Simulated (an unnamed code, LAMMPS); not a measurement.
# A ladder of settings on glassy 38BaO-62TiO2 (mol %) (110 atoms)

Aim: see how far forces, energy, pressure and gap of glassy 38BaO-62TiO2 (mol %) (110 atoms) move when the settings change, and what each change costs. A setting counts as converged where the r.m.s. difference of forces stays under 1 % of the r.m.s. force.

Program: the unnamed code. Level of theory: Kohn-Sham DFT, PBE, PAW (set soft_2), plane waves. Results are calculated unless marked as measured.

### 1. Set-up

The cell holds 110 atoms: 16 Ba, 26 Ti and 68 O. Its edges and angles: a = 11.808 Å, b = 11.808 Å, c = 11.808 Å, α = 90.0°, β = 90.0°, γ = 90.0°. 110 atoms (16 Ba, 26 Ti, 68 O) placed at random at 4.67 g/cm³, melted at 4000 K for 10 ps at fixed volume with the Morse and Coulomb pair potential with partial charges (Pedone, Malavasi, Menziani, Cormack and Segre, J. Phys. Chem. B 110, 11780 (2006)). Quenched from 4000 K to 300 K at 20 K/ps and fixed volume, held 10 ps at zero pressure, then minimised at fixed cell.

Limits known from the start: The quench rate of 20 K/ps is many orders above laboratory rates, so the cell is likely richer in defects and strain than a real sample. The starting topology of bonds comes from the classical model, and needn't be the one that DFT or experiment would give. Sampling is at Γ alone, for a cell whose shortest periodic width is 12 Å. Spin–orbit coupling is left out, which matters for the levels of the heavy elements.

### 2. Making the structure

A classical potential supplies the starting structure, since it reaches far longer times than DFT.

This step: classical MD, Morse and Coulomb pair potential with partial charges (Pedone, Malavasi, Menziani, Cormack and Segre, J. Phys. Chem. B 110, 11780 (2006)) (LAMMPS 22 Jul 2025 - Update 4).

in.lmp reads:

```
# melt-quench of Ba16Ti26O68
units metal
atom_style charge
boundary p p p
region box block 0 11.7178 0 11.7178 0 11.7178
create_box 3 box
mass 1 137.3270   # Ba
mass 2 47.8670   # Ti
mass 3 15.9990   # O
create_atoms 1 random 16 364961 NULL overlap 1.5 maxtry 2000
create_atoms 2 random 26 364968 NULL overlap 1.5 maxtry 2000
create_atoms 3 random 68 364975 NULL overlap 1.5 maxtry 2000
pair_style hybrid/overlay pedone 5.5 coul/long 8.0
pair_coeff * * coul/long
pair_coeff 1 3 pedone 0.065011 1.547596 3.393410 5   # Ba-O
pair_coeff 2 3 pedone 0.024235 2.254703 2.708943 1   # Ti-O
pair_coeff 3 3 pedone 0.042395 1.379316 3.618701 22   # O-O
set type 1 charge 1.2
set type 2 charge 2.4
set type 3 charge -1.2
kspace_style pppm 1.0e-4
neigh_modify delay 0 every 1 check yes
thermo_style custom step time temp pe press density
thermo_modify norm yes
timestep 0.002
thermo 100
min_style cg
minimize 1e-4 1e-4 200 2000
reset_timestep 0
velocity all create 4000 364962 mom yes dist gaussian
fix lim all nve/limit 0.05
fix lan all langevin 4000 4000 0.2 364963 zero yes
thermo 500
run 1000 post no
# [... 10 lines left out ...]
thermo 1666
fix md all npt temp 300 300 0.2 iso 0 0 2
run 5000 post no
unfix md
thermo 100
min_style cg
minimize 0 1e-3 2000 20000
write_dump all custom glass.dump id type xs ys zs modify sort id
```

Launch:

```
$ lmp -in in.lmp -log none -nocite
```

Numbers of over 12 decimals in the logs are rounded to 6 here.

The log of the run:

```text
LAMMPS (22 Jul 2025 - Update 4)
Created orthogonal box = (0 0 0) to (11.7178 11.7178 11.7178)
Created 16 atoms
Created 26 atoms
Created 68 atoms
PPPM initialization ...
  G vector (1/distance) = 0.3756477
  grid = 12 12 12
  estimated relative force accuracy = 7.6763825e-05
   Step          Time           Temp          PotEng         Press         Density
         0   0              0              0.043450855    939975.85      4.6749916
        97   0.194          0             -12.782316      60911.489      4.6749916
Loop on 1 MPI rank(s) for 97 steps with 110 atoms
Minimization stats:
  Stopping criterion = energy tolerance
  Energy initial, next-to-last, final =
    0.0434508551012672  -12.7811060778282  -12.7823162792553
  Force two-norm initial, final = 299.20316 1.9743987
  Iterations, force evaluations = 97 123
   Step          Time           Temp          PotEng         Press         Density
         0   0              4000          -12.782316      98325.303      4.6749916
       500   1              2202.9544     -12.544036      88831.073      4.6749916
      1000   2              2126.6095     -12.554428      93794.81       4.6749916
Loop on 1 MPI rank(s) for 1000 steps with 110 atoms
   Step          Time           Temp          PotEng         Press         Density
[... 2 lines left out ...]
      2499   4.998          4156.7006     -12.329791      137326.98      4.6749916
      3332   6.664          3709.4432     -12.185564      124127.18      4.6749916
      4165   8.33           4293.9851     -12.239294      172588.78      4.6749916
      4998   9.996          3582.2728     -12.237922      144576.55      4.6749916
      5831   11.662         3562.3108     -12.190514      128026.79      4.6749916
[... 1 line left out ...]
Loop on 1 MPI rank(s) for 5000 steps with 110 atoms
   Step          Time           Temp          PotEng         Press         Density
[... 12 lines left out ...]
Loop on 1 MPI rank(s) for 92500 steps with 110 atoms
   Step          Time           Temp          PotEng         Press         Density
[... 3 lines left out ...]
    103292   206.584        306.70287     -12.909056     -3451.6826      4.5254222
    103500   207            280.11936     -12.914009      2659.0149      4.5687039
Loop on 1 MPI rank(s) for 5000 steps with 110 atoms
   Step          Time           Temp          PotEng         Press         Density
    103500   207            280.11936     -12.914007      2660.0697      4.5687039
    103519   207.038        280.11936     -12.949795     -1265.5933      4.5687039
Loop on 1 MPI rank(s) for 19 steps with 110 atoms
Minimization stats:
  Stopping criterion = linesearch alpha is zero
  Energy initial, next-to-last, final =
     -12.9140072769779  -12.9497949454856  -12.9497949454856
  Force two-norm initial, final = 11.109189 0.63404938
  Iterations, force evaluations = 19 94
```

Hardware: 1 thread of Intel Xeon Platinum 8259CL at 2.50GHz (Skylake/Cascade Lake), shared host.

### 3. Plane-wave single point

This run is the reference for what follows, at a cutoff of 420 eV.

input.yaml reads:

```yaml
crystal:
  lattice:
    - [11.80797, 0.0, 0.0]
    - [0.0, 11.80797, 0.0]
    - [0.0, 0.0, 11.80797]
  atoms:
    - { symbol: Ba, position: [0.82589, 0.38798, 0.58967] }
    - { symbol: Ba, position: [0.477, 0.21936, 0.36962] }
    - { symbol: Ba, position: [0.7265, 0.97817, 0.60758] }
    - { symbol: Ba, position: [0.00835, 0.20094, 0.15562] }
    - { symbol: Ba, position: [0.3183, 0.72242, 0.32718] }
    - { symbol: Ba, position: [0.33178, 0.38392, 0.89268] }
    - { symbol: Ba, position: [0.27753, 0.88393, 0.8649] }
    - { symbol: Ba, position: [0.53554, 0.05563, 0.85779] }
    - { symbol: Ba, position: [0.83705, 0.68672, 0.67603] }
    - { symbol: Ba, position: [0.94195, 0.86596, 0.87447] }
    - { symbol: Ba, position: [0.64134, 0.41836, 0.87096] }
    - { symbol: Ba, position: [0.48381, 0.70943, 0.65554] }
    - { symbol: Ba, position: [0.27101, 0.1877, 0.66462] }
    - { symbol: Ba, position: [0.93357, 0.88149, 0.35484] }
    - { symbol: Ba, position: [0.23653, 0.40563, 0.2511] }
    - { symbol: Ba, position: [0.84653, 0.43383, 0.21518] }
    - { symbol: Ti, position: [0.14736, 0.82249, 0.57517] }
    - { symbol: Ti, position: [0.55006, 0.51083, 0.16527] }
    - { symbol: Ti, position: [0.40384, 0.96692, 0.54888] }
    - { symbol: Ti, position: [0.56097, 0.49845, 0.4483] }
    - { symbol: Ti, position: [0.99668, 0.38496, 0.89183] }
    - { symbol: Ti, position: [0.33314, 0.64445, 0.00879] }
    - { symbol: Ti, position: [0.82029, 0.16899, 0.85881] }
    - { symbol: Ti, position: [0.61071, 0.86232, 0.36873] }
    - { symbol: Ti, position: [0.32818, 0.15056, 0.06524] }
    - { symbol: Ti, position: [0.74792, 0.64424, 0.40498] }
    - { symbol: Ti, position: [0.04318, 0.56458, 0.45435] }
    - { symbol: Ti, position: [0.06351, 0.6394, 0.15198] }
    - { symbol: Ti, position: [0.58134, 0.23656, 0.62362] }
    - { symbol: Ti, position: [0.2975, 0.47071, 0.53849] }
    - { symbol: Ti, position: [0.78026, 0.71113, 0.11574] }
    - { symbol: Ti, position: [0.00231, 0.04578, 0.63761] }
    - { symbol: Ti, position: [0.61594, 0.75167, 0.88899] }
    - { symbol: Ti, position: [0.0078, 0.23776, 0.4547] }
    - { symbol: Ti, position: [0.47234, 0.89168, 0.11071] }
    - { symbol: Ti, position: [0.62189, 0.22521, 0.10005] }
    - { symbol: Ti, position: [0.12005, 0.14261, 0.89957] }
    - { symbol: Ti, position: [0.09235, 0.91075, 0.11587] }
    - { symbol: Ti, position: [0.7576, 0.1452, 0.35391] }
    - { symbol: Ti, position: [0.2263, 0.0814, 0.33211] }
    - { symbol: Ti, position: [0.14817, 0.58907, 0.75286] }
    - { symbol: Ti, position: [0.77764, 0.99104, 0.09861] }
    - { symbol: O, position: [0.42718, 0.5449, 0.51183] }
    - { symbol: O, position: [0.2865, 0.14199, 0.90297] }
    - { symbol: O, position: [0.10247, 0.0473, 0.77921] }
    - { symbol: O, position: [0.50084, 0.89535, 0.25714] }
    - { symbol: O, position: [0.05237, 0.56507, 0.62038] }
    - { symbol: O, position: [0.65616, 0.62349, 0.80693] }
    - { symbol: O, position: [0.12667, 0.97331, 0.55833] }
    - { symbol: O, position: [0.42715, 0.533, 0.072] }
    - { symbol: O, position: [0.74348, 0.79635, 0.45293] }
    - { symbol: O, position: [0.68179, 0.19973, 0.73996] }
    - { symbol: O, position: [0.8108, 0.67895, 0.26792] }
    - { symbol: O, position: [0.02711, 0.39275, 0.45728] }
    - { symbol: O, position: [0.82863, 0.08382, 0.21788] }
    - { symbol: O, position: [0.22338, 0.26659, 0.07239] }
    - { symbol: O, position: [0.68359, 0.00446, 0.37035] }
    - { symbol: O, position: [0.92716, 0.65228, 0.08559] }
    - { symbol: O, position: [0.96539, 0.1747, 0.9331] }
    - { symbol: O, position: [0.11812, 0.29606, 0.84806] }
    - { symbol: O, position: [0.63122, 0.06548, 0.10052] }
    - { symbol: O, position: [0.12437, 0.81708, 0.99912] }
    - { symbol: O, position: [0.12066, 0.18662, 0.36318] }
    - { symbol: O, position: [0.9819, 0.39644, 0.04052] }
    - { symbol: O, position: [0.1582, 0.74278, 0.70726] }
    - { symbol: O, position: [0.92459, 0.07359, 0.48636] }
    - { symbol: O, position: [0.46879, 0.22234, 0.05147] }
    - { symbol: O, position: [0.07931, 0.73706, 0.47062] }
    - { symbol: O, position: [0.57219, 0.36746, 0.53418] }
    - { symbol: O, position: [0.58202, 0.70321, 0.34955] }
    - { symbol: O, position: [0.32477, 0.04107, 0.43782] }
    - { symbol: O, position: [0.52207, 0.88886, 0.49548] }
    - { symbol: O, position: [0.63117, 0.84906, 0.76936] }
    - { symbol: O, position: [0.78905, 0.02583, 0.94266] }
    - { symbol: O, position: [0.73358, 0.85666, 0.16261] }
    - { symbol: O, position: [0.1469, 0.98642, 0.24687] }
    - { symbol: O, position: [0.37171, 0.76855, 0.09907] }
    - { symbol: O, position: [0.72359, 0.23313, 0.97877] }
    [... 26 atom lines left out ...]
    - { symbol: O, position: [0.68745, 0.49731, 0.3541] }
    - { symbol: O, position: [0.88425, 0.58847, 0.46395] }
    - { symbol: O, position: [0.66084, 0.58952, 0.53645] }
    - { symbol: O, position: [0.13112, 0.04415, 0.02662] }
    - { symbol: O, position: [0.24924, 0.60898, 0.88144] }
    - { symbol: O, position: [0.47934, 0.29386, 0.73282] }
kpoints:
  mp_grid: { grid: [1, 1, 1] }
hamiltonian:
  xc: pbe
scf:
  occupations: { method: gaussian, width: 0.05 }
output:
  forces: true
  stress: true
  populations: intrinsic
  dos:
    method: { smearing: { sigma: 0.08 } }
    de: 0.1
    projected: { site_lists: { Ba: [Ba], O: [O], Ti: [Ti] } }
  eigenvalues: true
  write_density: true
  write_potential: true
  volumetric_format: npy
```

Launch:

```
$ dft run input.yaml --threads 4 --pin off --max-ram 8192MiB --backend cpu --events-out ev --progress --plain --runs-dir out
```

The log of the run:

```text
Engine: dft, x86_64-unknown-linux-gnu
Pseudopotentials: kind: paw
Pseudopotential: Ba, paw, valence charge 10, recommended cutoff 420 eV (normal), Ba.paw
Pseudopotential: Ti, paw, valence charge 12, recommended cutoff 420 eV (normal), Ti.paw
Pseudopotential: O, paw, valence charge 6, recommended cutoff 420 eV (normal), O.paw
[... 5 lines on functional and potentials left out ...]
Crystal: 110 atoms, lattice volume = 1646.363 Å³
Basis set: ecut = 420 eV, 32231 PW (Γ), exchange–correlation on 160×160×160 points (8 copies of the dense FFT grid, shifted against one another)
Bands: 550, of which v1, the nominal top of the filled ones, is band 440 counted from 1 (439 counted from 0)
Symmetry: 1 space group operations
Space group: P1 (ITA 1), of the structure as read, at distance tolerance 1.2e-4 Å
k-points: 1
[... 7 lines on functional and potentials left out ...]
Initial density: superposition of atomic densities (neutral atoms: chi_scale 0, normalization atom), corrected by the library's trained network
Initial wavefunctions: pseudopotential atomic-orbital guess
Functional: x = pbe(κ = 0.804, μ = 0.219515), c = pbe(β = 0.066725)
SCF iter   1: F=—  HF=-198925.342950 eV  |F-HF|=—  |Δ(HF+E_count)|=         —  Δρ=3.74e-3  dr2=2.08e-1  ethr=1.77e-3  ⟨swp⟩=6.0  Hψ=2397  notcnv=0  defer=37
preconditioner: auto → Resta (q_TF=auto, 2.458 Å⁻¹)  ε∞=5.6  [insulator: Δε(μ)=2.386 eV  Ē_g=10.740 eV  σ=0.050 eV  W_gap=1.00  n_scr=436 (ndim 8)  ℏωp=23.2 eV  f_vac=0.057  D(μ)=0.00/eV (n_scr^D=0)  ε∞_Penn≈5.6]
SCF iter   2: F=—  HF=-198925.335101 eV  |F-HF|=—  |Δ(HF+E_count)|=   7.85e-3  Δρ=2.10e-3  dr2=4.85e-2  ethr=2.36e-5  ⟨swp⟩=2.0  Hψ=901  notcnv=0  defer=103
SCF iter   3: F=—  HF=-198925.334887 eV  |F-HF|=—  |Δ(HF+E_count)|=   2.13e-4  Δρ=1.01e-3  dr2=1.55e-2  ethr=5.51e-6  ⟨swp⟩=2.0  Hψ=892  notcnv=0  defer=103
SCF iter   4: F=—  HF=-198925.336966 eV  |F-HF|=—  |Δ(HF+E_count)|=   2.08e-3  Δρ=4.64e-4  dr2=4.47e-3  ethr=1.76e-6  ⟨swp⟩=2.0  Hψ=808  notcnv=0  defer=103
SCF iter   5: F=—  HF=-198925.337076 eV  |F-HF|=—  |Δ(HF+E_count)|=   1.10e-4  Δρ=1.51e-4  dr2=5.50e-4  ethr=5.08e-7  ⟨swp⟩=2.0  Hψ=650  notcnv=0  defer=103
SCF iter   6: F=—  HF=-198925.337095 eV  |F-HF|=—  |Δ(HF+E_count)|=   1.89e-5  Δρ=8.96e-5  dr2=1.54e-4  ethr=6.25e-8  ⟨swp⟩=2.0  Hψ=708  notcnv=0  defer=103
SCF iter   7: F=—  HF=-198925.337097 eV  |F-HF|=—  |Δ(HF+E_count)|=   2.40e-6  Δρ=4.28e-5  dr2=3.38e-5  ethr=1.75e-8  ⟨swp⟩=2.0  Hψ=724  notcnv=0  defer=103
SCF iter   8: F=—  HF=-198925.337378 eV  |F-HF|=—  |Δ(HF+E_count)|=   2.81e-4  Δρ=2.07e-5  dr2=7.95e-6  ethr=3.84e-9  ⟨swp⟩=3.0  Hψ=991  notcnv=0  defer=96
SCF iter   9: F=—  HF=-198925.337381 eV  |F-HF|=—  |Δ(HF+E_count)|=   2.87e-6  Δρ=9.66e-6  dr2=1.90e-6  ethr=9.03e-10  ⟨swp⟩=2.0  Hψ=855  notcnv=0  defer=96
SCF iter  10: F=—  HF=-198925.337382 eV  |F-HF|=—  |Δ(HF+E_count)|=   9.46e-7  Δρ=5.03e-6  dr2=5.40e-7  ethr=2.16e-10  ⟨swp⟩=2.0  Hψ=879  notcnv=0  defer=96
SCF iter  11: F=—  HF=-198925.337382 eV  |F-HF|=—  |Δ(HF+E_count)|=   2.67e-7  Δρ=3.22e-6  dr2=2.00e-7  ethr=6.13e-11  ⟨swp⟩=2.0  Hψ=839  notcnv=0  defer=96
SCF iter  12: F=-198925.337382 eV  HF=-198925.337382 eV  |F-HF|=1.23e-8  |Δ(HF+E_count)|=   3.14e-8  Δρ=1.15e-6  dr2=2.82e-8  ethr=1.14e-11  ⟨swp⟩=16.0  Hψ=4408  notcnv=0
SCF 1 converged in 12 iterations: F = -198925.337382 eV  dr2 = 2.82e-8
  greatest PAW one-centre occupation: 0.999 electrons in one spin orbital (limit 2), on the Ti atom at site 25 (counted from 0), in its partial waves of l = 0
SCF converged after 12 iterations
Free energy (F): -198925.337382 eV
Harris-Foulkes:  -198925.337382 eV  (|F-HF|=1.23e-8)
Internal energy: -198925.337382 eV  (E = F + TS)
E sigma→0 (E₀):  -198925.337382 eV
Fermi energy:    8.841774 eV
--- Per-component energies (eV) ---
  E_band       = -6404.586404
  E_kinetic    = 21747.589699
  E_local      = -68309.214973  (includes V_loc(G=0)·N_el)
  E_nonlocal   = 4258.365498
  E_hartree    = 27536.801688
  E_xc         = -10300.523173
  E_vxc        = -11819.014663  (∫ρ·V_xc dr)
  E_paw        = -121543.353805  (= ΣΔE_a)
  E_vpaw       = -7356.080764  (= ΣTr[D̂ρ^β])
  E_aug_tail   = 0.168363  (compensation charges beyond the density's cutoff)
  E_ewald      = -52315.170680
  E_smearing   = -0.000000  (= −TS)
  E_closure    = 0.000000  (closes the sum)
  Σ components = -198925.337382   (vs F -198925.337382, Δ=0.00e0)
--- Forces (eV/Å), atoms counted from 1 ---
  atom   1  Ba     0.07745709    -0.51003051    -0.52386971
  atom   2  Ba     0.23342962    -0.21127972     0.11476309
  atom   3  Ba     0.30492841     0.86897279    -0.58163067
  atom   4  Ba     0.06748679    -0.99941163    -0.79643944
  atom   5  Ba     0.15002194     0.21624829     0.13286706
  atom   6  Ba    -0.64797871    -0.43098620     0.12160650
  atom   7  Ba    -0.53925517    -0.02171198     0.59955686
  atom   8  Ba     0.38365759    -0.04140690     0.65373969
  atom   9  Ba    -0.07810559    -0.23019481    -0.65503915
  atom  10  Ba     0.08194369     0.73730846     1.01518663
  atom  11  Ba     0.40472699    -0.03026564     0.13217448
  atom  12  Ba     0.08194711    -0.47446621    -0.06170486
  atom  13  Ba    -0.27509511     0.01822697    -0.44476846
  atom  14  Ba    -0.05512556     0.17750762     0.09109758
[...]
atom 109  O     -0.06960576    -0.21113157    -0.24304203
  atom 110  O     -0.45568613     0.21071668     0.54286893
  max |Σ_I F_I| component: 1.01e-4 eV/Å
--- Stress (GPa, compression-positive) ---
        2.772176      -0.812449      -0.706202
       -0.812449       2.796272       0.989570
       -0.706202       0.989570       2.721139
  P = ⅓ Tr σ = 2.7632 GPa (27.632 kbar)
--- Band table (eV) ---
  k-point 0: bands = ["-49.2848", "-49.0720", "-48.9384", "-48.9316", [... 534 levels ...], "12.7271", "12.7840", "12.7956", "12.8391", "12.8425", "12.8815", "12.8901", "12.9059", "12.9490", "12.9722", "12.9920", "13.0169"]
--- intrinsic populations: 110 sites ---
  site symbol       q [e]
     0     Ba      8.2144
     1     Ba      8.2148
     2     Ba      8.2394
[...]
109      O      7.1703
  spilling = 0.000000 (of n_electrons = 880.000000)
```

The job ended after 51 s (4 threads of Intel Xeon Platinum 8259CL at 2.50GHz (Skylake/Cascade Lake), shared host; peak memory 2.7 GiB; 2.9 min of CPU time).

Numbers from this run:

```
free energy                                      : -198925.3374 eV
free energy per atom                             : -1808.4122 eV/atom
SCF cycles                                       : 12
pressure                                         : 2.763 GPa
r.m.s. force component                           : 0.6853 eV/Å
longest force                                    : 2.563 eV/Å
Fermi energy                                     : 8.842 eV
gap (highest filled to lowest empty level) : 2.393 eV
```

The r.m.s. force component of 0.69 eV/Å and the pressure of 2.8 GPa set the scale for the differences below.

### 4. Accuracy high

The program's preset is set to high. The cutoff stays at 420 eV, so this doesn't test the plane-wave basis.

input.yaml, the sections that differ from step 3:

```yaml
output:
  forces: true
  stress: true
  populations: true
  dos:
    method: { smearing: { sigma: 0.1 } }
    de: 0.1
    projected: { site_lists: { Ba: [Ba], O: [O], Ti: [Ti] } }
  eigenvalues: true
accuracy: high
# crystal, kpoints, hamiltonian, scf: as in step 3
```

The log of the run:

```text
[...]
Crystal: 110 atoms, lattice volume = 1646.363 Å³
Basis set: ecut = 420 eV, 32231 PW (Γ), exchange–correlation on 180×180×180 points (8 copies of the dense FFT grid, shifted against one another)
Bands: 550, of which v1, the nominal top of the filled ones, is band 440 counted from 1 (439 counted from 0)
Symmetry: 1 space group operations
[...]
k-points: 1
[...]
SCF iter   1: F=—  HF=-198925.343358 eV  |F-HF|=—  |Δ(HF+E_count)|=         —  Δρ=3.74e-3  dr2=2.08e-1  ethr=1.77e-3  ⟨swp⟩=6.0  Hψ=2397  notcnv=0  defer=37
[...]
SCF iter  15: F=—  HF=-198925.337383 eV  |F-HF|=—  |Δ(HF+E_count)|=  7.57e-10  Δρ=2.43e-7  dr2=1.17e-9  ethr=1.00e-12  ⟨swp⟩=4.0  Hψ=1872  notcnv=0
SCF iter  16: F=-198925.337383 eV  HF=-198925.337383 eV  |F-HF|=1.16e-10  |Δ(HF+E_count)|=  1.46e-10  Δρ=1.03e-7  dr2=2.12e-10  ethr=1.00e-12  ⟨swp⟩=3.0  Hψ=1433  notcnv=0
SCF 1 converged in 16 iterations: F = -198925.337383 eV  dr2 = 2.12e-10
[...]
SCF converged after 16 iterations
Free energy (F): -198925.337383 eV
[...]
Internal energy: -198925.337383 eV  (E = F + TS)
E sigma→0 (E₀):  -198925.337383 eV
Fermi energy:    8.841778 eV
[...]
Σ components = -198925.337383   (vs F -198925.337383, Δ=0.00e0)
--- Forces (eV/Å), atoms counted from 1 ---
  atom   1  Ba     0.07745260    -0.51003916    -0.52387206
  atom   2  Ba     0.23342827    -0.21126466     0.11475735
  atom   3  Ba     0.30492787     0.86897893    -0.58163671
  atom   4  Ba     0.06750776    -0.99941477    -0.79643037
[...]
atom 110  O     -0.45568234     0.21071184     0.54286691
  max |Σ_I F_I| component: 4.49e-6 eV/Å
--- Stress (GPa, compression-positive) ---
        2.772182      -0.812445      -0.706200
       -0.812445       2.796274       0.989570
       -0.706200       0.989570       2.721140
  P = ⅓ Tr σ = 2.7632 GPa (27.632 kbar)
--- Band table (eV) ---
[...]
--- Löwdin populations: 110 sites ---
  site symbol       q [e]
     0     Ba      8.2126
     1     Ba      8.2127
     2     Ba      8.2365
[...]
109      O      6.9980
  spilling = 0.007537 (of n_electrons = 880.000000)
```

Run time: 55 s. Hardware: 4 threads; peak memory 2.8 GiB.

Forces differ from the reference by 0.008 meV/Å r.m.s., 0.0012 % of their size, well within a tolerance of 1 %.

(Part 1 of 3 ends here.)

[Logs are printed without paths, hosts, clocks, repeated set-up lines and the standing remarks that a program may print on its own settings, such as how far it seeks lower states.]

[Hosts, paths, dates, database ids (printed as entryN), source tags and the programs' standing remarks are cut or masked in the printed files.]
